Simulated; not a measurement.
# Cd_Al in Al2O3 (R-3c), charge +1, part 2 of 2

Wanted: the geometry of Cd_Al at charge +1 in Al2O3 (R-3c), and the states that it brings. We take a cell of 80 host atoms with 1 Al taken out and 1 Cd put in.

Plane-wave PAW DFT, PBEsol; relaxation and single points of a defect supercell at fixed charge in a uniform background.

So far: The structure; Geometry, PBEsol.

### 3. Levels and charges at this geometry

Level of this step: plane-wave PAW DFT, PBEsol; single point of a charged defect supercell on the structure relaxed with PBEsol; PAW set soft_1.

Defect states can disperse in a cell of this size, so the energy is taken again at a 2×2×2 shifted mesh, on the relaxed structure. This run also reports how far each state near the gap is spread, and the spin density at the nuclei.

The sampling is now a 2×2×2 shifted mesh.

File qp1_M2.point/input.yaml:

```yaml
crystal:
  checkpoint: "../qp1_M2.relax.run"
  host: checkpoint
total_charge: 1
basis:
  ecutwfc: 420
  xc_grid: 2
hamiltonian:
  xc: pbesol
  pseudopotentials: { kind: paw, paw: { folder: soft_1 }, xc_functional: pbe }
kpoints:
  mp_grid: { grid: [2, 2, 2], shift: [0.5, 0.5, 0.5] }
magnetization:
  spin_polarized: true
  initial_magnetization: 2
  spin_locking: { lock_magnetization: hard }
scf:
  occupations: { method: fermi_dirac, width: 0.01 }
  max_iter: 100
output:
  forces: true
  eigenvalues: true
  charged_corrections:
    epsilon: [3.29, 3.29, 3.26]
    static_epsilon: [9.66, 9.66, 11.75]
    defect_position: [0.426023, 0.426023, 0.426023]
  eigenstates: { localisation: true }
  populations: true
  efg: {}
  band_densities: [{ bands: [v1, v1] }, { bands: [c1, c1] }]
  write_density: true
  write_potential: true
  volumetric_format: npy
checkpoint:
  read: "../qp1_M2.relax.run"
  write: "../qp1_M2.point.run"
  compress: false
  write_wavefunctions: false
  write_every: 100000
```

Launch:

```console
> dft run input.yaml --threads 4 --pin off --max-ram 7536MiB --backend cpu --events-out ev --progress --plain --runs-dir out
```

Numbers of over 12 decimals in the logs are rounded to 6 here.

Log:

```text
[...]
crystal.checkpoint: the structure is that of <dir>, a `relax` run, at its step 5: its result, under pbesol at a charge of 1 e; 80 atoms read, 0 with a starting moment; crystal.structure_sha256 for this input is
Cd: output.efg is read without spin–orbit coupling, which moves field gradients at and beside such atoms by some per cent and up to a factor of two; PAW files take it under magnetization.noncollinear and magnetization.spin_orbit
[...]
Crystal: 80 atoms, lattice volume = 684.717 Å³
Basis set: ecut = 420 eV, 13355 PW (Γ), exchange–correlation on 144×144×144 points (8 copies of the dense FFT grid, shifted against one another)
Bands: 281, of which v1, the nominal top of the filled ones, is band 200 counted from 1 (199 counted from 0)
Symmetry: 1 space group operations
[...]
k-points: 4 of 8 (time reversal used)
[...]
Stability of the state it starts from, as read at its close in the collinear treatment: not read negative (Ritz values of 1 − χ₀K, real part plus size of imaginary part, from 1.1 to 1.5, by its mixing steps under no symmetry); [...]
Starting moments: Σ|m| = 2 μB on 80 of 80 sites; this step starts from the density that it was given
[...]
iter 1 solved again at ethr=3.33e-6 eV; its pass at ethr=3.10e-3 eV (dr2=1.33e-2 eV) is discarded
[...]
SCF iter   8: F=-51491.012520 eV  HF=-51491.012520 eV  |F-HF|=6.59e-9  |Δ(HF+E_count)|=   5.70e-9  Δρ=1.16e-6 (↑8.89e-7 ↓1.16e-6)  dr2=1.96e-8  dr2_m=1.54e-9  M=2.000 μB ∫|m|=2.178 μB  ethr=2.22e-11  ⟨swp⟩=7.1  Hψ=10215  notcnv=0
SCF 1 converged in 8 iterations: F = -51491.012520 eV  dr2 = 1.96e-8
[...]
SCF converged after 8 iterations
[...]
Magnetization: 2.0000 μB (201.0000 up, 199.0000 down)
Absolute magnetization: 2.1770 μB (∫|ρ↑−ρ↓|, with the PAW one-centre terms)
[...]
Per-site moments (μB) at R_I (Å): [(-0.00129504, 0.763449), (0.238618, 0.842958), (-0.000123952, 0.767075), [... 77 left out ...]
Free energy (F): -51491.012520 eV
[...]
Internal energy: -51491.012520 eV  (E = F + TS)
E sigma→0 (E₀):  -51491.012520 eV
Fermi energy:    8.097805 (↑ 10.965973, ↓ 8.012121) eV
[...]
--- Forces (eV/Å), atoms counted from 1 ---
  atom   1  Al    -0.00175900    -0.00064730    -0.02785145
  atom   2  Cd     0.00080851    -0.00104059    -0.00717560
  [... 15 atoms left out ...]
  atom  18  O      0.02432682    -0.00023061     0.01048671
  [... 1 atom left out ...]
  atom  20  O      0.02860039     0.03641795    -0.00552921
  [... 4 atoms left out ...]
  atom  25  O     -0.01302697    -0.02005337     0.00903257
  atom  26  O      0.01796613    -0.04491081    -0.00594750
  [... 6 atoms left out ...]
  atom  33  Al     0.01416260    -0.02300589     0.07825073
  [... 13 atoms left out ...]
  atom  47  O     -0.01167670     0.01976089     0.00905815
  [... 1 atom left out ...]
  atom  49  O     -0.04684853     0.00921265    -0.00190835
  [... 13 atoms left out ...]
  atom  63  Al    -0.02684993     0.00048779     0.07782819
  [... 17 atoms left out ...]
  max |Σ_I F_I| component: 2.78e-5 eV/Å
--- PAW observables at the nuclei: V_zz in 10²¹ V/m², potentials from the cell's mean, atoms counted from 1 ---
  atom   1  Al V_zz =    +1.153617   η = 0.0014   by run symmetry: allowed
            electrostatic potential = -1231.702824 V   contact ρ = 10081.737572 e/Å³   contact ρ_s (e/Å³): all electrons -0.062306, valence -0.063100
  atom   2  Cd V_zz =    +3.708120   η = 0.0021   by run symmetry: allowed
[...]
atom  18  O  V_zz =    +4.862589   η = 0.9100   by run symmetry: allowed
[...]
atom  20  O  V_zz =    +6.788142   η = 0.6607   by run symmetry: allowed
[...]
atom  25  O  V_zz =    +4.865560   η = 0.9101   by run symmetry: allowed
[...]
atom  26  O  V_zz =    +6.783826   η = 0.6611   by run symmetry: allowed
[...]
atom  33  Al V_zz =    -0.682460   η = 0.1231   by run symmetry: allowed
[...]
atom  47  O  V_zz =    +4.861981   η = 0.9107   by run symmetry: allowed
[...]
atom  49  O  V_zz =    +6.780476   η = 0.6614   by run symmetry: allowed
[...]
atom  63  Al V_zz =    -0.682022   η = 0.1219   by run symmetry: allowed
[...]
F Makov-Payne    = n/a  (the rows are of the electrons' constant alone; dft place-levels tells what screens the charge)
[...]
--- Band table (eV; the first three rows and the last of 8) ---
[...]
[... further k-points left out ...]
--- Löwdin populations: 80 sites ---
  site symbol       q [e]    m [muB]
     0     Al      1.7796    -0.0085
     1     Cd     18.2275     0.1855
  [... 15 atoms left out ...]
    17      O      6.7328     0.2284
  [... 1 atom left out ...]
    19      O      6.7549     0.2292
  [... 4 atoms left out ...]
    24      O      6.7328     0.2284
    25      O      6.7549     0.2290
  [... 6 atoms left out ...]
    32     Al      1.7718    -0.0074
  [... 13 atoms left out ...]
    46      O      6.7329     0.2282
  [... 1 atom left out ...]
    48      O      6.7550     0.2289
  [... 13 atoms left out ...]
    62     Al      1.7718    -0.0074
  [... 17 atoms left out ...]
  spilling = 0.007661 (of n_electrons = 400.000000)
--- Band densities, each state counted as filled ---
  window                                       electrons  max residual (eV)  cut levels
  bands: [v1, v1]                    1.000000 + 1.000000             1.6e-4           0
  bands: [c1, c1]                    1.000000 + 1.000000             1.6e-4           0
```

It took 2.8 min on 4 threads of Arm Neoverse V1, shared host; peak memory 4.1 GiB.

Under PBEsol at a 2×2×2 shifted mesh the largest force component on this structure is 0.08 eV/Å.

From eigenstates.tsv, first k-point; energies on the run's zero. The participation number counts the atoms that a state is spread over, of 80; bands count from 0.

```csv
spin,band,energy (eV),occupation,participation,largest share on,share
down,193,7.559,1.00,42.1,O70,0.04
down,194,7.563,1.00,29.6,O35,0.07
down,195,7.574,1.00,47.5,O9,0.03
down,196,7.607,1.00,45.6,O79,0.04
down,197,7.745,1.00,46.6,O59,0.04
down,198,7.755,1.00,50.3,O27,0.03
down,199,8.317,0.00,12.8,Cd2,0.13
down,200,8.377,0.00,13.5,Cd2,0.12
down,201,14.059,0.00,64.8,Cd2,0.05
down,202,15.431,0.00,33.7,Cd2,0.12
down,203,16.042,0.00,28.3,Cd2,0.14
up,195,7.532,1.00,38.0,O39,0.05
up,196,7.550,1.00,28.1,O35,0.07
up,197,7.665,1.00,42.8,O40,0.05
up,198,7.698,1.00,46.2,O27,0.03
up,199,7.871,1.00,21.2,Cd2,0.09
up,200,7.927,1.00,18.9,Cd2,0.09
up,201,14.002,0.00,57.0,Cd2,0.07
up,202,15.331,0.00,26.4,Cd2,0.15
up,203,15.961,0.00,36.1,Cd2,0.12
up,204,16.676,0.00,63.0,O25,0.03
up,205,16.821,0.00,60.2,O16,0.03
```

Under PBEsol at the first k-point of a 2×2×2 shifted mesh, the highest filled state is spin up, spread over 19 of 80 atoms, and the lowest empty one, 0.39 eV above it, is spin down, spread over 13 of 80 atoms.

Löwdin populations of the atoms near the centre, and their excess over far atoms of the same element, which can also hold differences between inequivalent host sites (the log counts sites from 0):

```csv
atom,distance from the centre (Å),electrons,excess
Cd2,0.10,18.228,-
O26,2.08,6.755,-0.012
O20,2.08,6.755,-0.012
O49,2.09,6.755,-0.012
O25,2.11,6.733,-0.034
O47,2.11,6.733,-0.034
O18,2.11,6.733,-0.034
Al1,2.70,1.780,0.043
```

The largest moments in the atoms' spheres: Cd2 0.24, O18 0.19, O25 0.19, O47 0.19, O20 0.19, O26 0.19 μB.

Isotropic hyperfine couplings from the contact spin densities (Fermi contact term with core polarisation, no dipolar part), the largest:

```csv
atom,isotope,distance from the centre (Å),contact spin density (e/Å³),A (MHz)
Cd2,111Cd,0.10,-3.53,249.2
O25,17O,2.11,0.195,-8.7
O47,17O,2.11,0.195,-8.7
O18,17O,2.11,0.195,-8.7
O20,17O,2.08,0.143,-6.4
O49,17O,2.09,0.143,-6.4
O26,17O,2.08,0.143,-6.4
Al33,27Al,2.86,-0.0656,-5.7
Al53,27Al,2.87,-0.0655,-5.7
Al63,27Al,2.86,-0.0655,-5.7
```

Spin density in the ac plane at fractional y = 0.426, through the centre, with atoms of Cd and O and Al within 0.45 Å of it.

Values in e/Å³, 13 rows by 16 columns, each cell a mean:
```
0.00 0.00 0.00 0.00 0.00 0.00 0.00 0.00 0.00 0.00 0.00 0.00 0.00 0.00 0.00 0.00
0.00 0.00 0.00 0.00 0.00 0.00 0.00 0.00 0.00 0.00 0.00 0.00 0.00 0.00 0.00 0.00
0.00 0.00 0.00 0.01 0.00 0.00 0.00 0.00 0.00 0.00 0.00 0.00 0.00 0.00 0.00 0.00
0.00 0.00 0.01 0.05 0.02 0.00 0.00 0.00 0.00 0.00 0.00 0.00 0.00 0.00 0.00 0.00
0.00 0.00 0.00 0.00 0.07 0.07 0.00 0.00 0.00 0.00 0.00 0.00 0.00 0.00 0.00 0.00
0.00 0.00 0.00 0.00 0.01 0.02 0.00 0.00 0.00 0.00 0.00 0.00 0.00 0.00 0.00 0.00
0.00 0.00 0.00 0.00 0.00 0.01 0.14 0.05 0.00 0.00 0.00 0.00 0.00 0.00 0.00 0.00
0.00 0.00 0.00 0.00 0.01 0.01 0.12 0.23 0.02 0.00 0.00 0.00 0.00 0.00 0.00 0.00
0.00 0.00 0.00 0.00 0.00 0.00 0.00 0.05 0.01 0.00 0.00 0.00 0.00 0.00 0.00 0.00
0.00 0.00 0.00 0.00 0.00 0.00 0.00 0.03 0.04 0.00 0.00 0.00 0.00 0.00 0.00 0.00
0.00 0.00 0.00 0.00 0.00 0.00 0.00 0.02 0.07 0.01 0.00 0.00 0.00 0.00 0.00 0.00
0.00 0.00 0.00 0.00 0.00 0.00 0.00 0.01 0.04 0.02 0.00 0.00 0.00 0.00 0.00 0.00
0.00 0.00 0.00 0.00 0.00 0.00 0.00 0.00 0.00 0.00 0.00 0.00 0.00 0.00 0.00 0.00
```
Columns run along a (10.3 Å), rows up along c (10.3 Å). Atoms in or near the plane, at fractional coordinates: Cd at (0.43, 0.43), O at (0.03, 0.22), O at (0.28, 0.13), Al at (0.43, 0.93), O at (0.03, 0.72), O at (0.25, 0.65), Al at (0.93, 0.43), O at (0.53, 0.21), O at (0.78, 0.13), Al at (0.93, 0.93), O at (0.53, 0.72), O at (0.78, 0.63).

Valence density in the ac plane at fractional y = 0.426, through the centre, with atoms of Cd and O and Al within 0.45 Å of it. It is the smooth field of the valence electrons, not physical close to the nuclei.

Values in e/Å³, 13 rows by 16 columns, each cell a mean:
```
 0  0  0  0  0  0  0  0  0  0  0  0  0  0  0  0
 0  0  0  0  1  0  0  0  0  0  0  0  1  0  0  0
 0  0  0  0  0  0  0  1  0  0  0  0  0  0  0  1
 3  1  0  1  2  0  0  2  3  1  0  1  1  0  0  2
 1  1  0  1  3  1  0  0  2  1  0  1  3  2  0  0
 0  0  0  0  0  1  0  0  0  0  0  0  1  1  0  0
 0  0  0  0  0  2  8  4  0  0  0  0  0  0  0  0
 0  0  0  1  1  1 10 16  2  0  0  0  1  0  0  0
 0  0  0  0  0  0  1  2  1  0  0  0  0  0  0  0
 1  0  0  0  0  0  0  1  1  0  0  0  0  0  0  1
 3  1  0  1  3  1  0  1  3  1  0  1  3  1  0  1
 0  0  0  0  2  2  0  0  1  1  0  0  2  2  0  0
 0  0  0  0  0  0  0  0  0  0  0  0  0  0  0  0
```
Columns run along a (10.3 Å), rows up along c (10.3 Å). Atoms in or near the plane, at fractional coordinates: Cd at (0.43, 0.43), O at (0.03, 0.22), O at (0.28, 0.13), Al at (0.43, 0.93), O at (0.03, 0.72), O at (0.25, 0.65), Al at (0.93, 0.43), O at (0.53, 0.21), O at (0.78, 0.13), Al at (0.93, 0.93), O at (0.53, 0.72), O at (0.78, 0.63).

Electrostatic potential energy in the ac plane at fractional y = 0.426, through the centre, with atoms of Cd and O and Al within 0.45 Å of it. With pseudopotentials it is smooth inside the atoms' cores, unlike the true potential.

Values in eV, 13 rows by 16 columns, each cell a mean:
```
  6  13  13  11   9  -1   8   2   6  13  13  11   9  -2   8   2
 -2  11  12   7   5   6   0   2  -2  11  12   7   5   6   0   2
  5  11  12   7  -2   3   9   3   5  11  12   6  -4   2   8   2
-16   8  12  -1  -9   4   9  -9 -15   8  12   9  -3   2   9  -8
 -3   3  10   6 -18  -5  12  11  -4   3   9   8 -20 -11  11  12
 14  12  10  11   9   3   5  11  13  12  10  11   6  -4   8  13
 11  14  13  12   9  -9 -18  -9   8  13  13  12   9  -3   1   1
  1  12  12   9   8   1 -18 -22  -8  10  12  10   8   2   5   8
  0  10  11   5   1   7   3  -8  -6   8  11   6   0   6   4  -2
 -1  11  12   9  -1   1   9   0   3  11  12   9   0  -1   8  -3
-19   1  11   6 -15   0  10  -2 -22   2  11   6 -16  -1  10   2
 11   9   9  10  -7 -13  11  13   7   6   9  10  -7 -13  11  13
 13  13  12  11   9   1   1   8  13  13  12  11   9   0   1   8
```
Columns run along a (10.3 Å; values clipped at the 3rd and 97th percentile), rows up along c (10.3 Å). Atoms in or near the plane, at fractional coordinates: Cd at (0.43, 0.43), O at (0.03, 0.22), O at (0.28, 0.13), Al at (0.43, 0.93), O at (0.03, 0.72), O at (0.25, 0.65), Al at (0.93, 0.43), O at (0.53, 0.21), O at (0.78, 0.13), Al at (0.93, 0.93), O at (0.53, 0.72), O at (0.78, 0.63).

From the caveats of place-levels on the PBEsol run of this state at a 2×2×2 shifted mesh, each cut to its opening words:

- charge +1 (2 μB): it parts from the run at its places by a charge that spreads by about 1.7 Å along one vector (1.4 Å or more is wide), by its potential at epsilon [3.29, 3.29, [...]

### 4. Summary of results

```yaml
charge: +1
total_moment: 2.00 μB, locked in the input
energy_gained_in_the_first_finished_relaxation_of_this_state_as_set_up: 4.28 eV, from the randomly displaced start
largest_displacement_from_the_ideal_sites: 0.23 Å
neighbours_of_cd2: O 2.04, O 2.04, O 2.04, O 2.18, O 2.18, O 2.18 Å
correction_by_place_levels_image_charge_and_alignment_pbesol: 0.50 eV
move_of_cd2_off_its_site: 0.10 Å
highest_filled_state_at_the_first_k_point: spin up, spread over 19 of 80 atoms
lowest_empty_state_at_the_first_k_point: 0.39 eV above it, spin down, spread over 13 of 80 atoms
largest_moment_in_an_atom_s_sphere: 0.24 μB on Cd2
largest_contact_hyperfine_coupling: 249 MHz (111Cd, Cd2)
```

What this shows: At charge +1 the cell relaxes by 4.28 eV from its start (a figure that depends in part on that start) in its first finished relaxation; after the last one (PBEsol) atoms stand up to 0.23 Å from the ideal sites; at the first k-point the highest filled state is spread over 19 of 80 atoms and the lowest empty one lies 0.39 eV above it. place-levels (PBEsol) holds charge +1 at 2 μB (lowest) and 0 μB (0.15 eV over the lowest), and puts (+1/0) at 0.34 eV above the valence top, with a gap of 6.04 eV. The energy fell by 4.280 eV from the randomly displaced start; against the sites as typed, O26 ends farthest off, by 0.23 Å, once the mean shift is taken out. Against a neutral run at the same places, place-levels reads the difference in charge as wide (1.71 Å where it is widest against the cell, wide from 1.36 Å); the carrier so read can be that of either run. What this leaves open: PBEsol makes the gap too small and tends to spread out bound carriers; spin–orbit coupling, which can matter with heavy atoms, is left out.

[Logs are printed without paths, hosts, clocks, repeated set-up lines and the standing remarks that a program may print on its own settings, such as how far it seeks lower states.]

[Hosts, paths, dates, database ids (printed as entryN), source tags and the programs' standing remarks are cut or masked in the printed files.]

[A defect's name tells the site on which it was built; relaxed atoms can leave that site.]

[For some hosts the program warned that the k-mesh of the response run may be too coarse for force constants and the static dielectric constant; such warnings are not shown here.]
